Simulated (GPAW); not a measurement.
# BeS: plasmons and their dispersion

Aim: the loss function of BeS against energy and momentum transfer, as electron energy-loss or inelastic X-ray scattering sees it. The cell comes from an older database entry, whose edges can differ from later determinations, mostly by under a per cent.

Calculated with GPAW 26.7.0; DFT, LDA, plane-wave PAW (GPAW data sets), scalar-relativistic, RPA, finite momentum transfer.

The database entry behind the starting cell differs from later determinations by our own check (0.1 to 0.3 % short, probably kX units), so it need not match the best structure at ambient conditions.

### 1. Set-up

The structure is cubic, space group F-43m (No. 216). The conventional cell has a = 4.850 Å, b = 4.850 Å, c = 4.850 Å, α = 90.00°, β = 90.00°, γ = 90.00°. Nearest to S lie 4 Be at 2.10 Å. Nearest to Be lie 4 S at 2.10 Å. Farther neighbours and most contacts between anions are not listed.

As a file:

```cif
data_structure
_symmetry_space_group_name_H-M 'P 1'
_symmetry_Int_Tables_number 1
_cell_length_a 3.4295
_cell_length_b 3.4295
_cell_length_c 3.4295
_cell_angle_alpha 60.000
_cell_angle_beta 60.000
_cell_angle_gamma 60.000
_cell_volume 28.52
loop_
_atom_site_label
_atom_site_type_symbol
_atom_site_fract_x
_atom_site_fract_y
_atom_site_fract_z
_atom_site_occupancy
S1 S 0.75000 0.75000 0.75000 1
Be2 Be 0.00000 0.00000 0.00000 1
```

### 2. Bands for the response

The response needs many more empty bands than the density does.

This step: DFT, LDA, plane-wave PAW (GPAW data sets), scalar-relativistic, bands at fixed density (GPAW 26.7.0).

Input file nscf.py:

```python
from ase.dft.bandgap import bandgap
from gpaw import GPAW, FermiDirac

calc = GPAW('gs.gpw').fixed_density(kpts={'size': (12, 12, 12), 'gamma': True}, nbands=27, convergence={'bands': 21},
                                    occupations=FermiDirac(0.001), txt='nscf.txt')
print('gap (eV)', bandgap(calc, output=None)[0])
print('direct gap (eV)', bandgap(calc, direct=True, output=None)[0])
print('top band over the Fermi level (eV)', min(calc.get_eigenvalues(kpt=k)[20] for k in range(len(calc.get_ibz_k_points()))) - calc.get_fermi_level())
calc.write('full.gpw', mode='all')
```

The run is started by

```console
$ OMP_NUM_THREADS=1 python nscf.py
```

Numbers of over 12 decimals in the logs are rounded to 6 here.

Log:

```text
Diagonalizing LCAO Hamiltonian
Converting LCAO to pw mode
convergence criteria:
- Maximum integral of absolute [eigenst]ate change: 4e-08 eV^2 / valence electron
maximum number of iterations: 150

SCF iterations
|iter     |      energy | eigst |  dens |
|iter:   1||             | +3.17 |       |
|iter:   2||             | +1.47 |       |
|iter:   3||             | -0.82 |       |
|iter:   4||             | -2.44 |       |
|iter:   5||             | -4.28 |       |
|iter:   6||             | -5.77 |       |
|iter:   7||             | -7.13 |       |
|iter:   8||             | -8.01c|       |
SCF steps: 8
  __  _  _
 | _ |_)|_||  |
 |__||  | ||/\| - 26.7.0

Versions:
  Python: 3.12.14
  ASE:    3.29.0
  Numpy:  2.5.5
  Scipy:  1.18.1
  Libxc:  7.0.0

Input parameters:
  mode=PW(ecut=400.0),
  convergence={'bands': 21},
  gpts=array([16, 16, 16]),
  kpts=MonkhorstPack(size=(12, 12, 12), gamma=True),
  maxiter=150,
  nbands=27,
  occupations=Occupations(name='fermi-dirac', width=0.001, fixmagmom=False),
  parallel={},
  xc=XC(name='LDA')

--- standard output ---
gap (eV) 2.898080
direct gap (eV) 5.508472
top band over the Fermi level (eV) 27.283283
```

Run time: 10 s. Hardware: 1 thread of Intel Xeon Platinum 8488C (Sapphire Rapids), shared host; peak memory 0.15 GiB.

Numbers from this step:

- gap on the k-mesh: 2.898 eV
- direct gap on the mesh: 5.508 eV

### 3. Loss at finite momentum

At finite momentum transfer the loss function −Im 1/ε shows plasmons and single-particle transitions.

This step: DFT, LDA, plane-wave PAW (GPAW data sets), scalar-relativistic, RPA, finite momentum transfer (GPAW 26.7.0).

Input file eels.py:

```python
import numpy as np
from gpaw.response.df import DielectricFunction

df = DielectricFunction('full.gpw', frequencies={'type': 'nonlinear', 'domega0': 0.03, 'omega2': 8},
                        ecut=50,
                        eta=0.1,
                        nbands=21,
                        txt='df.txt')
for i, q_c in enumerate([[0.0000000000, 0.0000000000, 0.0833333333], [0.0000000000, 0.0000000000, 0.1666666667], [0.0000000000, 0.0000000000, 0.3333333333], [0.0000000000, 0.0000000000, 0.5000000000]]):
    df.get_eels_spectrum(xc='RPA', q_c=np.array(q_c), filename=f'eels_{i}.csv')
```

The run is started by

```console
$ OMP_NUM_THREADS=1 python eels.py
```

Log:

```text
Using integrator: PointIntegrator
NonLinearFrequencyDescriptor(from 0.000 to 49.084 eV, 463 points)
Nonperiodic BCs:  [False False False]
Using integrator: PointIntegrator
NonLinearFrequencyDescriptor(from 0.000 to 49.084 eV, 463 points)
Nonperiodic BCs:  [False False False]

Calculating chi0 body with:
    Ground state adapter containing:
    Number of spins: 1
    Number of kpoints: 1728
    Number of irreducible kpoints: 72
    Number of completely occupied states: 4
    Number of partially occupied states: 4

    Linear response parametrization:
    q_c: [0.0, 0.0, 0.0833333333]
    Number of frequency points: 463
    Planewave cutoff: 50.0
    Number of bands: 21
    Number of planewaves: 18
    Broadening (eta): 0.1

Integrating chi0 body.

Symmetries of q_c:
    Direct symmetries (Uq -> q): 6
    Indirect symmetries (TUq -> q): 0
In total 6 allowed symmetries.

364 groups of equivalent kpoints. 78.935185% reduction.

Integral kind: spectral function
```

Wall time 9.4 s (1 thread); peak memory 0.18 GiB.

Numbers from this step:

- centre of weight of the strongest loss peak in the window: 21.50 eV

The loss function −Im 1/ε(q,E) has structure finer than the step of the table below, so its rows give means over 1 eV, whole bins alone (the curve runs from 0 to 27.1 eV). Peaks (eV: height): q = 0.19 Å⁻¹ 21.9: 3.07; q = 0.37 Å⁻¹ 22.4: 3.25; q = 0.75 Å⁻¹ 22.2: 2.59; q = 1.12 Å⁻¹ 23.0: 1.99.

The momentum lies along (0.58, 0.58, -0.58); shown as far as the bands summed reach, 27 eV. Loss function −Im 1/ε(q,E) against energy loss; means over each step:

```tsv
energy loss (eV)	q = 0.19 Å⁻¹	q = 0.37 Å⁻¹	q = 0.75 Å⁻¹	q = 1.12 Å⁻¹
1	5.5e-4	5.2e-4	4.2e-4	3.2e-4
2	0.00115	0.00108	8.7e-4	6.6e-4
3	0.00186	0.00175	0.00141	0.00108
4	0.00287	0.00275	0.00288	0.00218
5	0.00713	0.00936	0.00860	0.00538
6	0.0314	0.0271	0.0164	0.0106
7	0.0628	0.0495	0.0331	0.0275
8	0.112	0.0850	0.0529	0.0405
9	0.121	0.120	0.0836	0.0672
10	0.214	0.193	0.126	0.120
11	0.262	0.226	0.203	0.157
12	0.351	0.371	0.242	0.189
13	0.448	0.382	0.375	0.265
14	0.509	0.499	0.421	0.348
15	0.697	0.732	0.568	0.392
16	0.927	0.840	0.727	0.451
17	1.22	1.13	0.787	0.413
18	1.63	1.35	0.859	0.465
19	2.02	1.77	1.05	0.651
20	2.00	1.88	1.35	0.907
21	2.30	2.29	1.86	1.28
22	2.94	2.89	2.41	1.55
23	2.52	2.49	2.49	1.82
24	1.65	1.71	1.87	1.54
25	1.14	1.34	1.52	1.43
26	0.782	0.861	1.22	1.28
```

### 4. Summary of results

```json
{
 "centre of weight of the strongest loss peak in the window (loss at finite momentum, q = 0.19 per Å)": "21.5 eV"
}
```

In words: At q = 0.19 Å⁻¹ the loss function has distinct maxima near 15.2 eV, 19.3 eV, 20.6 eV and 21.9 eV. Loss at finite momentum: the centre of weight of the main loss peak, taken over the points above half height, moves from 21.5 eV at q = 0.19 Å⁻¹ to 22.6 eV at 0.75 Å⁻¹. Heights and fine structure depend on the k-mesh and the broadening typed. The window ends at 27 eV, and stronger loss can lie above it. Excitons are missing, and the LDA gap sets the onset of loss too low as a rule. Besides steps told in other documents, this task had 1 run with a known fault of program or setting; those not told in a step above aren't shown.

[Machine, clock and banner lines and Python warnings are left out of the logs.]

[Logs are printed without paths, hosts, clocks, repeated set-up lines and the standing remarks that a program may print on its own settings, such as how far it seeks lower states.]

[Hosts, paths, dates, database ids (printed as entryN), source tags and the programs' standing remarks are cut or masked in the printed files.]
